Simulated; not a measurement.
# N_C in C (Fd-3m), charge 0

One charge state (0) of a substitutional impurity in C (Fd-3m), run in a cell of 250 host atoms with 1 C taken out and 1 N put in.

Main program and level: unnamed code; plane-wave PAW DFT, PBEsol and HSE06; relaxation and single points of a defect supercell.

Most raw output is cut from this account.

## Step 1: Set-up

The cell holds 250 atoms: 249 C and 1 N. Cell: a = 12.564 Å, b = 12.564 Å, c = 12.564 Å, α = 60.0°, β = 60.0°, γ = 60.0°. It derives from C (space group Fd-3m). Nearest the centre at fractional (0.450, 0.450, 0.450): N126 at 0.00 Å, C127 at 1.54 Å, C175 at 1.54 Å, C135 at 1.54 Å, C125 at 1.54 Å, C176 at 2.51 Å, C136 at 2.51 Å, C86 at 2.51 Å.

The host's dielectric constants go in as inputs: 5.87 for the electrons alone, 5.87 with the ions, computed on the host (DFPT, PBEsol).

The cell's shortest repeat is 12.6 Å.

The run is spin-polarised, with the moment locked to 1 μB.

## Step 2: Geometry, PBEsol

Each atom starts 0.04 Å or so off its site in a random direction: a symmetric start keeps its symmetry, and would miss off-centre moves and Jahn–Teller distortions. Forces are taken at one point at (¼, ¼, ¼). The electron count is odd, so at least one spin is unpaired; this run locks the moment at 1 μB.

Input file q0_M1.relax/input.yaml:

```yaml
crystal:
  lattice:
    - [0.0, 1.77688097, 1.77688097]
    - [1.77688097, 0.0, 1.77688097]
    - [1.77688097, 1.77688097, 0.0]
  atoms:
    - { symbol: C, position: [0.0, 0.0, 0.0] }
    - { symbol: C, position: [0.25, 0.25, 0.25] }
  supercell: [5, 5, 5]
  defects: [{ substitution: { at: 125, symbol: "N" } }]
basis:
  ecutwfc: 420
  xc_grid: 2
hamiltonian:
  xc: pbesol
  pseudopotentials: { kind: paw, paw: { folder: soft_1 }, xc_functional: pbe }
kpoints:
  mp_grid: { grid: [1, 1, 1], shift: [0.25, 0.25, 0.25] }
magnetization:
  spin_polarized: true
  initial_magnetization: 1
  spin_locking: { lock_magnetization: hard }
scf:
  occupations: { method: fixed }
  max_iter: 60
output:
  forces: true
  charged_corrections:
    epsilon: 5.87
    static_epsilon: 5.87
    defect_position: [0.45, 0.45, 0.45]
relax:
  f_tol: 0.02
  max_steps: 60
  random_displacement: { amplitude: 0.04, seed: 1020 }
checkpoint:
  write: "../q0_M1.relax.run"
  compress: false
  write_wavefunctions: true
  write_every: 100000
```

Launch:

```bash
dft run input.yaml --threads 32 --pin off --max-ram 84787MiB --backend cuda --events-out ev --progress --plain --runs-dir out --max-vram 78GiB
```

Run time: 20 s. Hardware: 1 × NVIDIA GB200 with 32 threads of Arm Neoverse V2, shared host; peak memory 3.5 GiB.

Relaxation path:

| step | energy less that of the first step (eV) | largest force component (eV/Å) |
| --- | --- | --- |
| 1 | 0.0000 | 2.9937 |
| 2 | -7.6837 | 1.5681 |
| 3 | -8.9292 | 4.0701 |
| 4 | -9.7264 | 1.9810 |
| 5 | -9.9236 | 1.2755 |
| 6 | -10.0323 | 0.3563 |
| 7 | -10.0434 | 0.0932 |
| 8 | -10.0450 | 0.0282 |
| 9 | -10.0451 | 0.0031 |

The atoms that moved most (Å, from the sites as typed, ahead of the random displacement):

| atom | dx | dy | dz | length |
| --- | --- | --- | --- | --- |
| C135 | 0.140 | -0.142 | 0.140 | 0.243 |
| N126 | -0.126 | 0.128 | -0.126 | 0.219 |
| C175 | -0.019 | 0.019 | -0.044 | 0.052 |
| C127 | -0.044 | 0.019 | -0.019 | 0.052 |
| C125 | -0.019 | 0.043 | -0.018 | 0.051 |
| C134 | 0.025 | -0.020 | 0.019 | 0.037 |
| C86 | 0.019 | -0.020 | 0.025 | 0.037 |
| C136 | 0.019 | -0.025 | 0.019 | 0.037 |

The largest force component ends at 0.0031 eV/Å, within the tolerance of 0.02 eV/Å. The energy fell by 10.05 eV, counted from the randomly displaced start.

Neighbours of N126 at the end:

| atom | distance (Å) |
| --- | --- |
| C175 | 1.470 |
| C127 | 1.470 |
| C125 | 1.472 |
| C135 | 2.001 |
| C166 | 2.367 |
| C118 | 2.367 |
| C116 | 2.368 |
| C176 | 2.500 |
| C128 | 2.500 |
| C174 | 2.501 |
| C78 | 2.501 |
| C124 | 2.502 |
| C76 | 2.502 |

## Step 3: Single point

The energy is taken again at the zone centre alone, on the same structure.

The sampling is now the zone centre alone.

Input file q0_M1.gamma/input.yaml:

```yaml
crystal:
  checkpoint: "../q0_M1.relax.run"
  host: checkpoint
basis:
  ecutwfc: 420
  xc_grid: 2
hamiltonian:
  xc: pbesol
  pseudopotentials: { kind: paw, paw: { folder: soft_1 }, xc_functional: pbe }
kpoints:
  mp_grid: { grid: [1, 1, 1] }
magnetization:
  spin_polarized: true
  initial_magnetization: 1
  spin_locking: { lock_magnetization: hard }
scf:
  occupations: { method: fixed }
  max_iter: 60
output:
  forces: true
  charged_corrections:
    epsilon: 5.87
    static_epsilon: 5.87
    defect_position: [0.45, 0.45, 0.45]
  eigenvalues: true
checkpoint:
  read: "../q0_M1.relax.run"
  write: "../q0_M1.gamma.run"
  compress: false
  write_wavefunctions: false
  write_every: 100000
```

Run time: 2.9 s. Hardware: 1 × NVIDIA GB200 with 32 threads; peak memory 1.4 GiB; 7.6 s of CPU time.

Under PBEsol at the zone centre alone the largest force component on this structure is 0.08 eV/Å. Filled and empty levels lie 0.85 eV apart.

The largest moments in the atoms' spheres: C135 0.26, N126 0.13, C95 0.01, C143 0.01, C145 0.01, C136 -0.01 μB.

## Step 4: Single point

This run also reports how far each state near the gap is spread, and the spin density at the nuclei.

The sampling is now one point at (¼, ¼, ¼).

q0_M1.quarter/input.yaml, as its differences from q0_M1.gamma/input.yaml of step 3:

```diff
@@ -10,3 +10,3 @@
 kpoints:
-  mp_grid: { grid: [1, 1, 1] }
+  mp_grid: { grid: [1, 1, 1], shift: [0.25, 0.25, 0.25] }
 magnetization:
@@ -25,5 +25,7 @@
   eigenvalues: true
+  eigenstates: { localisation: true }
+  efg: {}
 checkpoint:
   read: "../q0_M1.relax.run"
-  write: "../q0_M1.gamma.run"
+  write: "../q0_M1.quarter.run"
   compress: false
```

The job ended after 7.9 s (1 × NVIDIA GB200 with 32 threads; peak memory 2 GiB).

States next to the filling edge at the first k-point, on the run's own zero (eigenstates.tsv). The participation number counts the atoms that a state is spread over, of 250; bands count from 0.

| spin | band | energy (eV) | occupation | participation | largest share on | share |
| --- | --- | --- | --- | --- | --- | --- |
| down | 494 | 12.500 | 1.00 | 186.0 | N126 | 0.02 |
| down | 495 | 12.614 | 1.00 | 243.5 | C249 | 0.01 |
| down | 496 | 12.689 | 1.00 | 155.1 | N126 | 0.05 |
| down | 497 | 13.028 | 1.00 | 247.0 | N126 | 0.01 |
| down | 498 | 13.371 | 1.00 | 247.0 | C96 | 0.00 |
| down | 499 | 13.429 | 1.00 | 216.0 | N126 | 0.03 |
| down | 500 | 16.870 | 0.00 | 7.4 | C135 | 0.33 |
| down | 501 | 17.726 | 0.00 | 216.8 | N126 | 0.01 |
| down | 502 | 17.742 | 0.00 | 239.7 | C76 | 0.01 |
| down | 503 | 17.760 | 0.00 | 235.5 | C125 | 0.01 |
| down | 504 | 17.833 | 0.00 | 242.1 | C167 | 0.01 |
| up | 495 | 12.610 | 1.00 | 243.3 | C249 | 0.01 |
| up | 496 | 12.654 | 1.00 | 215.6 | N126 | 0.02 |
| up | 497 | 13.022 | 1.00 | 246.9 | C94 | 0.00 |
| up | 498 | 13.367 | 1.00 | 246.8 | C96 | 0.00 |
| up | 499 | 13.410 | 1.00 | 236.0 | N126 | 0.02 |
| up | 500 | 15.982 | 1.00 | 5.1 | C135 | 0.39 |
| up | 501 | 17.705 | 0.00 | 205.6 | N126 | 0.02 |
| up | 502 | 17.739 | 0.00 | 239.8 | C76 | 0.01 |
| up | 503 | 17.753 | 0.00 | 237.1 | C125 | 0.01 |
| up | 504 | 17.828 | 0.00 | 241.6 | C167 | 0.01 |
| up | 505 | 17.851 | 0.00 | 245.4 | C75 | 0.00 |

Under PBEsol at one point at (¼, ¼, ¼), the highest filled state is spin up, spread over 5 of 250 atoms, and the lowest empty one, 0.89 eV above it, is spin down, spread over 7 of 250 atoms.

The largest moments in the atoms' spheres: C135 0.27, N126 0.14, C143 0.01, C95 0.01, C145 0.01, C86 -0.01 μB.

Isotropic hyperfine couplings from the contact spin densities (Fermi contact term with core polarisation, no dipolar part), the largest:

| atom | isotope | distance from the centre (Å) | contact spin density (e/Å³) | A (MHz) |
| --- | --- | --- | --- | --- |
| C135 | 13C | 1.78 | 0.929 | 154.7 |
| N126 | 14N | 0.22 | 1.83 | 87.4 |
| C95 | 13C | 3.91 | 0.205 | 34.1 |
| C143 | 13C | 3.91 | 0.205 | 34.1 |
| C145 | 13C | 3.91 | 0.171 | 28.5 |
| C86 | 13C | 2.54 | -0.102 | -17.0 |
| C134 | 13C | 2.54 | -0.102 | -17.0 |
| C136 | 13C | 2.54 | -0.0969 | -16.1 |
| C46 | 13C | 5.04 | 0.0961 | 16.0 |
| C142 | 13C | 5.04 | 0.0961 | 16.0 |

## Step 5: Single point

The relaxed structure is kept and the sampling changed to a 2×2×2 shifted mesh.

The sampling is now a 2×2×2 shifted mesh.

q0_M1.mesh/input.yaml, as its differences from q0_M1.quarter/input.yaml of step 4:

```diff
@@ -10,3 +10,3 @@
 kpoints:
-  mp_grid: { grid: [1, 1, 1], shift: [0.25, 0.25, 0.25] }
+  mp_grid: { grid: [2, 2, 2], shift: [0.5, 0.5, 0.5] }
 magnetization:
@@ -25,7 +25,5 @@
   eigenvalues: true
-  eigenstates: { localisation: true }
-  efg: {}
 checkpoint:
   read: "../q0_M1.relax.run"
-  write: "../q0_M1.quarter.run"
+  write: "../q0_M1.mesh.run"
   compress: false
```

Wall time 6.3 s (1 × NVIDIA GB200 with 32 threads); peak memory 1.9 GiB.

Under PBEsol at a 2×2×2 shifted mesh the largest force component on this structure is 0.09 eV/Å. Filled and empty levels lie 0.77 eV apart.

The largest moments in the atoms' spheres: C135 0.27, N126 0.14, C143 0.01, C95 0.01, C145 0.01, C136 -0.01 μB.

## Step 6: Single point on the relaxed structure, HSE06

Exact exchange opens the gap and lessens the self-interaction that spreads bound carriers; this run is a single point, since a relaxation would cost many times more. This run also reports how far each state near the gap is spread, and the spin density at the nuclei.

The sampling is now the zone centre alone.

Input file q0_M1.hyb/input.yaml:

```yaml
crystal:
  checkpoint: "../q0_M1.relax.run"
  host: checkpoint
basis:
  ecutwfc: 420
  xc_grid: 2
hamiltonian:
  xc: hse06
  pseudopotentials: { kind: paw, paw: { folder: soft_1 } }
kpoints:
  mp_grid: { grid: [1, 1, 1] }
magnetization:
  spin_polarized: true
  initial_magnetization: 1
  spin_locking: { lock_magnetization: hard }
scf:
  occupations: { method: fixed }
  max_iter: 60
output:
  forces: true
  charged_corrections:
    epsilon: 5.87
    static_epsilon: 5.87
    defect_position: [0.45, 0.45, 0.45]
  eigenvalues: true
  eigenstates: { localisation: true }
  efg: {}
checkpoint:
  read: "../q0_M1.relax.run"
  write: "../q0_M1.hyb.run"
  compress: false
  write_wavefunctions: false
  write_every: 100000
```

Run time: 39 s. Hardware: 1 × NVIDIA GB200 with 32 threads; peak memory 3.7 GiB; 4 min of CPU time.

Under HSE06 at the zone centre alone the largest force component on this structure is 0.25 eV/Å, so it isn't at rest in these settings.

Under HSE06 at the zone centre alone, the highest filled state is spin up, spread over 5 of 250 atoms, and the lowest empty one, 2.38 eV above it, is spin down, spread over 12 of 250 atoms.

The largest moments in the atoms' spheres: C135 0.30, N126 0.14, C95 0.01, C143 0.01, C145 0.01, C134 -0.01 μB.

Contact couplings A = (2/3) μ0 ge μB gN μN ρs / (2S h), for each element's most abundant magnetic isotope:

| atom | isotope | distance from the centre (Å) | contact spin density (e/Å³) | A (MHz) |
| --- | --- | --- | --- | --- |
| C135 | 13C | 1.78 | 1.28 | 212.8 |
| N126 | 14N | 0.22 | 1.98 | 94.7 |
| C95 | 13C | 3.91 | 0.219 | 36.5 |
| C143 | 13C | 3.91 | 0.219 | 36.5 |
| C145 | 13C | 3.91 | 0.216 | 35.9 |

From the caveats of place-levels on the HSE06 run of this state at the zone centre alone, each cut to its opening words:

- charge 0 (1 μB): its only k-point is the zone centre, where a defect's energies can be off by tenths of an eV or more
- charge 0 (1 μB): flagged: stability check not made

## Step 7: What came out

| Quantity | Value |
| --- | --- |
| charge | 0 |
| total moment | 1.00 μB, locked in the input |
| energy gained in the first finished relaxation of this state as set up | 10.05 eV, from the randomly displaced start |
| largest displacement from the ideal sites (PBEsol) | 0.24 Å |
| neighbours of N126 (PBEsol) | C 1.47, C 1.47, C 1.47, C 2.00, C 2.37, C 2.37, C 2.37 Å |
| move of N126 off its site | 0.22 Å |
| largest moment in an atom's sphere (PBEsol, zone centre alone) | 0.26 μB on C135, 1.8 Å from the centre |
| highest filled state at the first k-point (PBEsol, one point at (¼, ¼, ¼)) | spin up, spread over 5 of 250 atoms |
| lowest empty state at the first k-point (PBEsol, one point at (¼, ¼, ¼)) | 0.89 eV above it, spin down, spread over 7 of 250 atoms |
| largest moment in an atom's sphere (PBEsol, one point at (¼, ¼, ¼)) | 0.27 μB on C135, 1.8 Å from the centre |
| largest contact hyperfine coupling (PBEsol, one point at (¼, ¼, ¼)) | 155 MHz (13C, C135) |
| largest moment in an atom's sphere (PBEsol, 2×2×2 shifted mesh) | 0.27 μB on C135, 1.8 Å from the centre |
| highest filled state at the first k-point (HSE06, zone centre alone) | spin up, spread over 5 of 250 atoms |
| lowest empty state at the first k-point (HSE06, zone centre alone) | 2.38 eV above it, spin down, spread over 12 of 250 atoms |
| largest moment in an atom's sphere (HSE06, zone centre alone) | 0.30 μB on C135, 1.8 Å from the centre |

**Reading.** At charge 0 the cell relaxes by 10.05 eV from its start (a figure that depends in part on that start) in its first finished relaxation; after the last one (PBEsol) atoms stand up to 0.24 Å from the ideal sites; at the first k-point (PBEsol, one point at (¼, ¼, ¼)) the highest filled state is spread over 5 of 250 atoms and the lowest empty one lies 0.89 eV above it. place-levels (HSE06) holds charge 0 at 1 μB, and puts (+1/0) at 3.38 eV above the valence top, with a gap of 5.33 eV. The energy fell by 10.045 eV from the randomly displaced start; against the sites as typed, C135 ends farthest off, by 0.24 Å. Limits (PBEsol results): one k-point off the zone centre stands for the whole zone; PBEsol makes the gap too small and tends to spread out bound carriers.

[Logs are printed without paths, hosts, clocks, repeated set-up lines and the standing remarks that a program may print on its own settings, such as how far it seeks lower states.]

[Hosts, paths, dates, database ids (printed as entryN), source tags and the programs' standing remarks are cut or masked in the printed files.]

[A defect's name tells the site on which it was built; relaxed atoms can leave that site.]

[For some hosts the program warned that the k-mesh of the response run may be too coarse for force constants and the static dielectric constant; such warnings are not shown here.]
